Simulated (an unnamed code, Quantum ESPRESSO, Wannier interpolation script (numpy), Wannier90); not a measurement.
# AgPd in the unnamed code and in Quantum ESPRESSO with Wannier90, part 2 of 2

Aim: run one cell of AgPd through two programs and see how far the Hall conductivities agree.

unnamed code, and Quantum ESPRESSO with Wannier90; PBE, plane waves, spinors with spin–orbit coupling; Wannier interpolation.

So far. Step 4 (Sums over the zone): On the meshes from coarse to fine the spin Hall component z:xy at 100 K reads 869, 984 and 913 (hbar/e) S/cm. The last step changes it by about 8 %. Step 5 (Self-consistent run, Quantum ESPRESSO): The run, held to time reversal, converged; its Fermi energy lies at 18.16 eV on this program's zero.

In doubt: a PseudoDojo file used here is known to give poor structures and forces (step 9), which bears on pressures, cells, forces and phonons.

## Step 9: Berry-phase sums

Level of this step: Wannier interpolation of PBE plane-wave DFT on spinors with spin-orbit coupling, PseudoDojo norm-conserving fully relativistic potentials; rigid bands, intrinsic parts (Wannier interpolation script (numpy)).

The same sums are made on Wannier90's model.

A script takes Wannier90's subspace and gauge as they are, with no iterations of its own, and reads the exact spin matrices. Pairs of states closer than 0.02 eV are damped in the spin and orbital sums (the key broadening serves the optics alone). Meshes are rounded to multiples of the Wannier mesh, and the results are averaged over the point group, which imposes its zeros and equalities. The key l_leaves_out drops the listed p shells from the orbital operator. 

berry.in

```
seed = w
model = wannier90
reduce_mesh = true
fermi_energy = 18.15589
temperature = 100
threads = 4
electrons = 21
meshes = 24 24 24  48 48 48  72 72 72
outer_window = 10.69 59.86
frozen_window = 10.69 21.16
l_leaves_out = 2 5  # p shells of the metals
broadening = 0.2
```

The run is started by

```bash
$ python berry.py berry.in
```

What it wrote:

```text
Wannier interpolation of Berry-phase quantities

 bands 74, functions 36, k-points 216 (6 6 6), neighbours 8
 states in the outer window: 64 to 72; frozen: 20 to 24
 subspace: Omega_I = 26.0833 A^2 [...]; least singular value of the projections 1.90e-01; [...]; share on the trial orbitals 0.9949
 total spread 45.7862 A^2
   n      centre (A)                     spread (A^2)
   1    0.0000    0.0000    0.0000     1.8635
   2    0.0000    0.0000    0.0000     1.8635
   3    0.0000    0.0000    0.0000     1.9919
   4    0.0000    0.0000    0.0000     1.9919
   5    0.0000    0.0000    0.0000     1.9219
   6    0.0000    0.0000    0.0000     1.9219
[...]
sums are averaged over 24 operations of the point group (12 with time reversal)
 Fermi level of the model for 21 electrons at 100 K: 18.1160 eV (-40 meV from the typed one)
 model ready after 13 s

 anomalous Hall conductivity at the Fermi level (S/cm)
   mesh            T = 0: yz          zx          xy    |  T: yz          zx          xy       seconds   points summed
   24   24   24          0.0         0.0         0.0  |         0.0         0.0         0.0      10.2     13824
   48   48   48          0.0         0.0         0.0  |         0.0         0.0         0.0      10.7     14040
   72   72   72          0.0         0.0         0.0  |         0.0         0.0         0.0      29.8     40824
 mesh 24 24 24: spin Hall z:xy x:yz y:zx     900.2     341.8     328.0; orbital      85.9     -35.3      68.6; Nernst   0.000   0.000   0.000
 mesh 48 48 48: spin Hall z:xy x:yz y:zx    1005.5     392.5     372.5; orbital      97.9      58.1      73.0; Nernst   0.000   0.000   0.000
 mesh 72 72 72: spin Hall z:xy x:yz y:zx     930.6     381.7     364.3; orbital      99.0      34.0      71.0; Nernst   0.000   0.000   0.000
 largest part removed by the averaging on the shifted mesh 24 24 24 (noise of model and mesh): ahc 0, shc 18, ohc 47

 at the Fermi level, T = 100 K: states below 21.002, density of states 1.086 /eV a cell
[...]
plasma energies xx yy zz (eV):    6.491    6.491    5.550
[...]
spin Hall conductivity ((hbar/e) S/cm); rows current, columns field
   x        -9.0        0.0        0.0
             0.0        9.0      381.7
             0.0     -364.3        0.0
   y         0.0        9.0     -381.7
             9.0        0.0        0.0
           364.3        0.0        0.0
   z         0.0      930.6        0.0
          -930.6        0.0        0.0
             0.0        0.0        0.0
 orbital (atom-centred) Hall conductivity ((hbar/e) S/cm); rows current, columns field
   x        -9.6        0.0        0.0
             0.0        9.6       34.0
             0.0      -71.0        0.0
   y         0.0        9.6      -34.0
             9.6        0.0        0.0
            71.0        0.0        0.0
   z         0.0       99.0        0.0
           -99.0        0.0        0.0
             0.0        0.0        0.0
[...]
done after 63 s
```

It took 64 s on 4 threads of Arm Neoverse V1, shared host; peak memory 0.74 GiB; 3.8 min of CPU time.

Counting electrons on the dense mesh moves the Fermi energy by -40 meV from the typed one; the mesh and smearing of the self-consistent run and the miss of the model all enter. All sums of the script use the moved value.

The model follows the run's bands within 1.5 eV of the Fermi energy to 9.4 meV r.m.s. and 68 meV at worst, inside the 50 and 400 meV that were set as limits.

On the meshes from coarse to fine the spin Hall component z:xy at 100 K reads 900, 1006 and 931 (hbar/e) S/cm. The last step changes it by about 8 %.

## Step 10: Side by side

Potentials: PAW in the unnamed code, norm-conserving in Quantum ESPRESSO. Cutoffs 420 and 952.4 eV, self-consistent meshes 9×9×9 and 9×9×9, smearing 0.05 and 0.05 eV.

| quantity | unnamed code | Quantum ESPRESSO |
| --- | --- | --- |
| spin Hall conductivity ((hbar/e) S/cm) | 913 | 931 |
| miss along the path near the Fermi energy, r.m.s. (eV) | 0.004377 | 0.0094 |

The runs together, line z:xy. The spin Hall conductivity, z:xy by shift of the Fermi energy, zero at the neutral filling; values in (hbar/e) S/cm:

| shift of the Fermi energy (eV) | unnamed code | Quantum ESPRESSO |
| --- | --- | --- |
| -1.50 | -75.1 | -73.5 |
| -1.40 | -53.3 | -55.7 |
| -1.30 | -68 | -58.6 |
| -1.20 | -198 | -185 |
| -1.10 | -82.7 | -102 |
| -1.00 | 333 | 310 |
| -0.90 | 593 | 559 |
| -0.80 | 844 | 807 |
| -0.65 | 1152 | 1130 |
| -0.55 | 1062 | 1058 |
| -0.45 | 993 | 957 |
| -0.35 | 986 | 968 |
| -0.25 | 1009 | 1005 |
| -0.15 | 990 | 1004 |
| -0.05 | 959 | 973 |
| 0.00 | 913 | 931 |
| 0.05 | 844 | 866 |
| 0.15 | 621 | 637 |
| 0.25 | 462 | 471 |
| 0.35 | 360 | 372 |
| 0.45 | 294 | 295 |
| 0.55 | 243 | 244 |
| 0.65 | 209 | 209 |
| 0.80 | 172 | 170 |
| 0.90 | 153 | 152 |
| 1.00 | 138 | 136 |
| 1.10 | 125 | 123 |
| 1.20 | 114 | 112 |
| 1.30 | 105 | 103 |
| 1.40 | 96.6 | 95.1 |
| 1.50 | 89.4 | 87.8 |

## Step 11: A check by hand

The volume an atom is 16.00 Å³, and its cube root, d = 2.52 Å, serves as a length scale. One conductance quantum over that length gives (e²/h)/d = 3.874×10⁻⁵ S / 2.52×10⁻⁸ cm = 1537 S/cm. The computed 931 (ħ/e) × S/cm is 0.61 of that. For a sample with a resistivity of 50 μΩ cm (σ = 2×10⁴ S/cm, a value assumed for the example) the spin Hall angle, θ = (2e/ħ) σ_s/σ, would be 2 × 931/20000 = 9.3 %; authors who leave out the factor 2 quote half of that.

## Step 12: Outcome

- spin Hall conductivity, the unnamed code: 913 (hbar/e) S/cm
- spin Hall conductivity, Quantum ESPRESSO: 931 (hbar/e) S/cm

**Reading.** The spin Hall conductivities, 913 and 931, differ by 1.9 % of the larger, which lies inside the last mesh step of the sums (75), so no difference between the programs is shown. Along the transition series the intrinsic spin Hall conductivity tends to be negative up to about seven s and d electrons an atom and positive beyond, following the sign of L·S. This crystal has 10, and its sign follows the trend. Over the scan the two curves (z:xy) lie furthest apart at a shift of -0.80 eV (844 against 807), which is 3.2 % of the larger curve's peak. Both models are summed by one script on like meshes, so this tests the states and the Wannier functions, not the sum. The spin operators differ too: projected for the unnamed code, exact for Quantum ESPRESSO. postw90, at 0 K, on coarse meshes and at the typed Fermi energy (+40 meV from the one used above), gives a spin Hall component z:xy of 1455 on 18×18×18; sums at 0 K on such meshes scatter, so these are rough checks. The orbital Hall values in the logs, -1449 and 99, rest on different operators (the key l_leaves_out is set in one alone) and can't be compared. Only the intrinsic part is computed; wherever there are carriers, scattering adds side-jump and skew parts of either sign. The cell comes from a database of computed structures and need not be a phase that has been made.

[Logs and program files are shortened in this print: banners, set-up blocks, solver, clock and traceback lines can be left out without a mark of their own.]

[Logs are printed without paths, hosts, clocks, repeated set-up lines and the standing remarks that a program may print on its own settings, such as how far it seeks lower states.]

[Hosts, paths, dates, database ids (printed as entryN), source tags and the programs' standing remarks are cut or masked in the printed files.]

[Where a cell is said to come from a database of computed structures, the database is the Materials Project.]

[Lattice constants of own cells that a recipe calls measured were typed without a cited source.]

[This study's Quantum ESPRESSO runs used version 7.5.]
